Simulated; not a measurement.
# Deformation potentials of ZrO2 (P2_1/c) by GW, part 2 of 2

Aim: how the gap of ZrO2 (P2_1/c) follows strain, by a semilocal functional, a hybrid and G0W0.

A semilocal functional, HSE06 and G0W0, plane waves, PAW. Known limits of the many-body steps: not at the basis limit; no spin-orbit coupling; coarse k mesh.

So far. Step 12 (Uniaxial along z +1.0 %: G0W0): The gap on the mesh goes from 3.70 eV to 5.15 eV, a correction of +1.45 eV. Between the two edge states, bare exchange in place of the xc potential would open the gap by 11.13 eV, and correlation takes back 9.68 eV. Step 13 (Uniaxial along z +1.0 %: HSE06): The gap stands +1.54 eV against PBE.

### Step 14. Biaxial in xy +3.0 %: PBE

This step: DFT, PBE, plane waves, PAW; PAW set soft_1.

The cell differs from the one that the last finished run ended in (a 5.149 → 5.303 Å, b 5.202 → 5.358 Å, c 5.375 → 5.327 Å, β 99.1 → 99.4°).

input.yaml

```yaml
crystal:
  lattice:
    - [5.303161, 0.0, 0.0]
    - [0.0, 5.358369, 0.0]
    - [-0.8731946582, 0.0, 5.2551587544]
  atoms:
    - { symbol: Zr, position: [0.2739590381, 0.0456878301, 0.2104042291] }
    - { symbol: Zr, position: [0.7260409619, 0.5456878301, 0.2895957709] }
    - { symbol: Zr, position: [0.7260409619, 0.9543121699, 0.7895957709] }
    - { symbol: Zr, position: [0.2739590381, 0.4543121699, 0.7104042291] }
    - { symbol: O, position: [0.4571385778, 0.7578752091, 0.4736579257] }
    - { symbol: O, position: [0.5428614222, 0.2578752091, 0.0263420743] }
    - { symbol: O, position: [0.5428614222, 0.2421247909, 0.5263420743] }
    - { symbol: O, position: [0.4571385778, 0.7421247909, 0.9736579257] }
    - { symbol: O, position: [0.0661226478, 0.330587469, 0.3469138035] }
    - { symbol: O, position: [0.9338773522, 0.830587469, 0.1530861965] }
    - { symbol: O, position: [0.9338773522, 0.669412531, 0.6530861965] }
    - { symbol: O, position: [0.0661226478, 0.169412531, 0.8469138035] }
kpoints:
  mp_grid: { grid: [4, 4, 4] }
  band_path:
    path:
      - [0.0, 0.0, 0.0]
      - [0.0, 0.5, 0.0]
      - [0.0, 0.5, 0.5]
      - [0.0, 0.0, 0.5]
      - [-0.5, 0.0, 0.5]
      - [-0.5, 0.5, 0.5]
      - [-0.5, 0.5, 0.0]
      - [-0.5, 0.0, 0.0]
    npoints: 1
hamiltonian:
  xc: pbe
  pseudopotentials: { kind: paw, paw: { folder: soft_1 } }
scf:
  occupations: { method: fermi_dirac, width: 0.02 }
  n_extra_bands: 8
output:
  eigenvalues: true
```

Command:

```bash
$ dft run input.yaml --threads 4 --pin off --max-ram 138240MiB --backend cuda --events-out ev --progress --plain --runs-dir out --devices 1 --max-vram 26GiB
```

Run time: 4.4 s. Hardware: 1 × NVIDIA H100 80GB HBM3 (shared by 3 runs) with 4 threads of AMD EPYC 7R13 (Zen 3), shared host; peak memory 0.9 GiB.

Numbers from this step:

- gap: 3.592 eV
- valence top at: Γ
- conduction bottom at: Y_2
- least direct gap: 3.670 eV

The gap is indirect, with the least direct gap 0.08 eV higher.

### Step 15. Biaxial in xy +3.0 %: G0W0

This step: G0W0 on PBE, plane waves, PAW; PAW set soft_1.

Edit input.yaml of step 14 so:

```diff
@@ -19,14 +19,3 @@
 kpoints:
-  mp_grid: { grid: [4, 4, 4] }
-  band_path:
-    path:
-      - [0.0, 0.0, 0.0]
-      - [0.0, 0.5, 0.0]
-      - [0.0, 0.5, 0.5]
-      - [0.0, 0.0, 0.5]
-      - [-0.5, 0.0, 0.5]
-      - [-0.5, 0.5, 0.5]
-      - [-0.5, 0.5, 0.0]
-      - [-0.5, 0.0, 0.0]
-    npoints: 1
+  mp_grid: { grid: [2, 2, 2] }
 hamiltonian:
@@ -35,5 +24,8 @@
 scf:
-  occupations: { method: fermi_dirac, width: 0.02 }
-  n_extra_bands: 8
-output:
-  eigenvalues: true
+  occupations: { method: fixed }
+gw:
+  n_empty_bands: 529
+  ecut_chi: 140
+  qp_bands: [v4, c4]
+  qp_kpoints: band_edges
+  screening: { model: contour_deformation }
```

Run time: 10 s. Hardware: 1 × NVIDIA H100 80GB HBM3 (shared by 3 runs) with 4 threads; peak memory 1.7 GiB; 14 s of CPU time.

This step gave:

```yaml
bands_summed: 577
rpa_eps_infinity_on_this_mesh_eigenvalues: 4.751, 5.186, 5.281
plane_waves_in_the_screening_matrix: 559
g0w0_gap_on_the_mesh: 5.007 eV
k_of_the_valence_top: 0, 0, 0
k_of_the_conduction_bottom: -0.5, 0, 0
starting_gap_on_the_mesh: 3.588 eV
least_direct_g0w0_gap_on_the_computed_points: 5.095 eV
```

The gap on the mesh goes from 3.59 eV to 5.01 eV, a correction of +1.42 eV. Between the two edge states, bare exchange in place of the xc potential would open the gap by 11.13 eV, and correlation takes back 9.71 eV.

### Step 16. Biaxial in xy +3.0 %: HSE06

This step: DFT, HSE06, plane waves, PAW; PAW set soft_1.

Edit input.yaml of step 15 so:

```diff
@@ -19,5 +19,16 @@
 kpoints:
-  mp_grid: { grid: [2, 2, 2] }
+  mp_grid: { grid: [4, 4, 4] }
+  band_path:
+    path:
+      - [0.0, 0.0, 0.0]
+      - [0.0, 0.5, 0.0]
+      - [0.0, 0.5, 0.5]
+      - [0.0, 0.0, 0.5]
+      - [-0.5, 0.0, 0.5]
+      - [-0.5, 0.5, 0.5]
+      - [-0.5, 0.5, 0.0]
+      - [-0.5, 0.0, 0.0]
+    npoints: 1
 hamiltonian:
-  xc: pbe
+  xc: hse06
   pseudopotentials: { kind: paw, paw: { folder: soft_1 } }
@@ -25,7 +36,8 @@
   occupations: { method: fixed }
-gw:
-  n_empty_bands: 529
-  ecut_chi: 140
-  qp_bands: [v4, c4]
-  qp_kpoints: band_edges
-  screening: { model: contour_deformation }
+  n_extra_bands: 8
+output:
+  eigenvalues: true
+  write_density: true
+  write_potential: true
+  elf: true
+  volumetric_format: npy
```

Elapsed: 42 s, on 1 × NVIDIA H100 80GB HBM3 (shared by 3 runs) with 4 threads; peak memory 1.8 GiB; 79 s of CPU time.

Numbers from this step:

```
gap                  : 5.125 eV
valence top at       : Γ
conduction bottom at : Y_2
least direct gap     : 5.206 eV
```

The gap stands +1.53 eV against PBE.

### Step 17. Uniaxial along x +1.0 %: PBE

This step: DFT, PBE, plane waves, PAW; PAW set soft_1.

The cell differs from the one that the last finished run ended in (a 5.303 → 5.200 Å, b 5.358 → 5.202 Å; other edges change by under 0.2 %).

input.yaml, the sections that differ from step 16:

```yaml
crystal:
  lattice:
    - [5.200187, 0.0, 0.0]
    - [0.0, 5.2023, 0.0]
    - [-0.8562394221, 0.0, 5.2551587544]
  atoms:
    - { symbol: Zr, position: [0.2757235469, 0.0421272096, 0.2095053843] }
    - { symbol: Zr, position: [0.7242764531, 0.5421272096, 0.2904946157] }
    - { symbol: Zr, position: [0.7242764531, 0.9578727904, 0.7904946157] }
    - { symbol: Zr, position: [0.2757235469, 0.4578727904, 0.7095053843] }
    - { symbol: O, position: [0.4505398955, 0.756868163, 0.4777901501] }
    - { symbol: O, position: [0.5494601045, 0.256868163, 0.0222098499] }
    - { symbol: O, position: [0.5494601045, 0.243131837, 0.5222098499] }
    - { symbol: O, position: [0.4505398955, 0.743131837, 0.9777901501] }
    - { symbol: O, position: [0.0679345618, 0.3313076077, 0.3453143798] }
    - { symbol: O, position: [0.9320654382, 0.8313076077, 0.1546856202] }
    - { symbol: O, position: [0.9320654382, 0.6686923923, 0.6546856202] }
    - { symbol: O, position: [0.0679345618, 0.1686923923, 0.8453143798] }
hamiltonian:
  xc: pbe
  pseudopotentials: { kind: paw, paw: { folder: soft_1 } }
scf:
  occupations: { method: fermi_dirac, width: 0.02 }
  n_extra_bands: 8
# kpoints, output: as in step 16
```

Run time: 6.6 s. Hardware: 1 × NVIDIA H100 80GB HBM3 (shared by 3 runs) with 4 threads; peak memory 0.95 GiB; 4.9 s of CPU time.

Numbers from this step:

```yaml
gap: 3.662 eV
valence_top_at: Γ
conduction_bottom_at: Y_2
least_direct_gap: 3.725 eV
```

The gap is indirect, with the least direct gap 0.06 eV higher.

### Step 18. Uniaxial along x +1.0 %: G0W0

This step: G0W0 on PBE, plane waves, PAW; PAW set soft_1.

input.yaml, the sections that differ from step 17:

```yaml
kpoints:
  mp_grid: { grid: [2, 2, 2] }
scf:
  occupations: { method: fixed }
gw:
  n_empty_bands: 529
  ecut_chi: 140
  qp_bands: [v4, c4]
  qp_kpoints: band_edges
  screening: { model: contour_deformation }
# crystal, hamiltonian: as in step 17
# output: removed
```

Wall time 17 s (1 × NVIDIA H100 80GB HBM3 (shared by 3 runs) with 4 threads); peak memory 1.6 GiB; 19 s of CPU time.

Numbers from this step:

```
bands summed                                 : 577
RPA ε∞ on this mesh (eigenvalues)            : 4.799, 5.178, 5.254
plane waves in the screening matrix          : 525
G0W0 gap on the mesh                         : 5.102 eV
k of the valence top                         : 0, 0, 0
k of the conduction bottom                   : -0.5, 0, 0
starting gap on the mesh                     : 3.658 eV
least direct G0W0 gap on the computed points : 5.173 eV
```

The gap on the mesh goes from 3.66 eV to 5.10 eV, a correction of +1.44 eV. Between the two edge states, bare exchange in place of the xc potential would open the gap by 11.12 eV, and correlation takes back 9.68 eV.

### Step 19. Uniaxial along x +1.0 %: HSE06

This step: DFT, HSE06, plane waves, PAW; PAW set soft_1.

Edit input.yaml of step 18 so:

```diff
@@ -19,5 +19,16 @@
 kpoints:
-  mp_grid: { grid: [2, 2, 2] }
+  mp_grid: { grid: [4, 4, 4] }
+  band_path:
+    path:
+      - [0.0, 0.0, 0.0]
+      - [0.0, 0.5, 0.0]
+      - [0.0, 0.5, 0.5]
+      - [0.0, 0.0, 0.5]
+      - [-0.5, 0.0, 0.5]
+      - [-0.5, 0.5, 0.5]
+      - [-0.5, 0.5, 0.0]
+      - [-0.5, 0.0, 0.0]
+    npoints: 1
 hamiltonian:
-  xc: pbe
+  xc: hse06
   pseudopotentials: { kind: paw, paw: { folder: soft_1 } }
@@ -25,7 +36,4 @@
   occupations: { method: fixed }
-gw:
-  n_empty_bands: 529
-  ecut_chi: 140
-  qp_bands: [v4, c4]
-  qp_kpoints: band_edges
-  screening: { model: contour_deformation }
+  n_extra_bands: 8
+output:
+  eigenvalues: true
```

It took 38 s on 1 × NVIDIA H100 80GB HBM3 (shared by 3 runs) with 4 threads; peak memory 1.8 GiB.

Numbers from this step:

| Item | Value |
| --- | --- |
| gap | 5.204 eV |
| valence top at | Γ |
| conduction bottom at | Y_2 |
| least direct gap | 5.269 eV |

The gap stands +1.54 eV against PBE.

### Step 20. Gaps under strain

Gaps in eV; G0W0 is the start's gap plus the shift on one mesh and one count of bands for all cells.

| strain | PBE | G0W0@PBE | HSE06 | change, PBE | change, G0W0@PBE | change, HSE06 |
| --- | --- | --- | --- | --- | --- | --- |
| unstrained | 3.67 | 5.11 | 5.21 | - | - | - |
| hydrostatic -0.5 % | 3.69 | 5.14 | 5.24 | +0.024 | +0.030 | +0.028 |
| hydrostatic +1.0 % | 3.67 | 5.11 | 5.22 | +0.009 | +0.003 | +0.006 |
| uniaxial along z +1.0 % | 3.70 | 5.15 | 5.24 | +0.034 | +0.037 | +0.034 |
| biaxial in xy +3.0 % | 3.59 | 5.01 | 5.13 | −0.075 | −0.104 | −0.084 |
| uniaxial along x +1.0 % | 3.66 | 5.10 | 5.20 | −0.004 | −0.009 | −0.006 |

### Step 21. Summary of results

| Quantity | Value |
| --- | --- |
| unstrained | PBE 3.67, G0W0@PBE 5.11, HSE06 5.21 eV |
| hydrostatic -0.5 % | PBE 3.69, G0W0@PBE 5.14, HSE06 5.24 eV |
| hydrostatic +1.0 % | PBE 3.67, G0W0@PBE 5.11, HSE06 5.22 eV |
| uniaxial along z +1.0 % | PBE 3.70, G0W0@PBE 5.15, HSE06 5.24 eV |
| biaxial in xy +3.0 % | PBE 3.59, G0W0@PBE 5.01, HSE06 5.13 eV |
| uniaxial along x +1.0 % | PBE 3.66, G0W0@PBE 5.10, HSE06 5.20 eV |

Hydrostatic -0.5 %: the G0W0@PBE gap changes by under 0.03 eV, which these settings can't resolve. Hydrostatic +1.0 %: the G0W0@PBE gap changes by under 0.03 eV, which these settings can't resolve. Uniaxial along z +1.0 %: the G0W0@PBE gap changes by +0.04 eV. Biaxial in xy +3.0 %: the G0W0@PBE gap changes by −0.10 eV. The slope for biaxial xy strain is −0.035 eV for each per cent, between unstrained and biaxial in xy +3.0 %. PBE misses the unstrained G0W0@PBE gap by −1.44 eV but its changes by 0.029 eV at most. HSE06 misses the unstrained G0W0@PBE gap by +0.10 eV but its changes by 0.020 eV at most. Levels are read on the mesh, at the zone's corners and at the band edges found on the unstrained path, so a valley that moves off them is missed. The count of screening plane waves jumps between cells, which leaves noise of a few hundredths of an eV in G0W0. The 2×2×2 mesh is coarse for this cell (its supercell is 10 Å along the shortest edge). The RPA ε∞ on it, from the PBE start, is 4.80, 5.22 and 5.24; such meshes misread the long-range screening, most where the gap is narrow. The many-body steps are scalar-relativistic: spin-orbit coupling is not in them.

[Paths, hosts, dates, memory and timing lines, banners, echoed tables and standing remarks are left out of the program output.]

[Logs are printed without paths, hosts, clocks, repeated set-up lines and the standing remarks that a program may print on its own settings, such as how far it seeks lower states.]

[Runs of the session that timed out or met a known fault of the program may be left out.]

[Cells called generated may have been cut or substituted from an entry of the Crystallography Open Database or the Materials Project.]

[Hosts, paths, dates, database ids (printed as entryN), source tags and the programs' standing remarks are cut or masked in the printed files.]
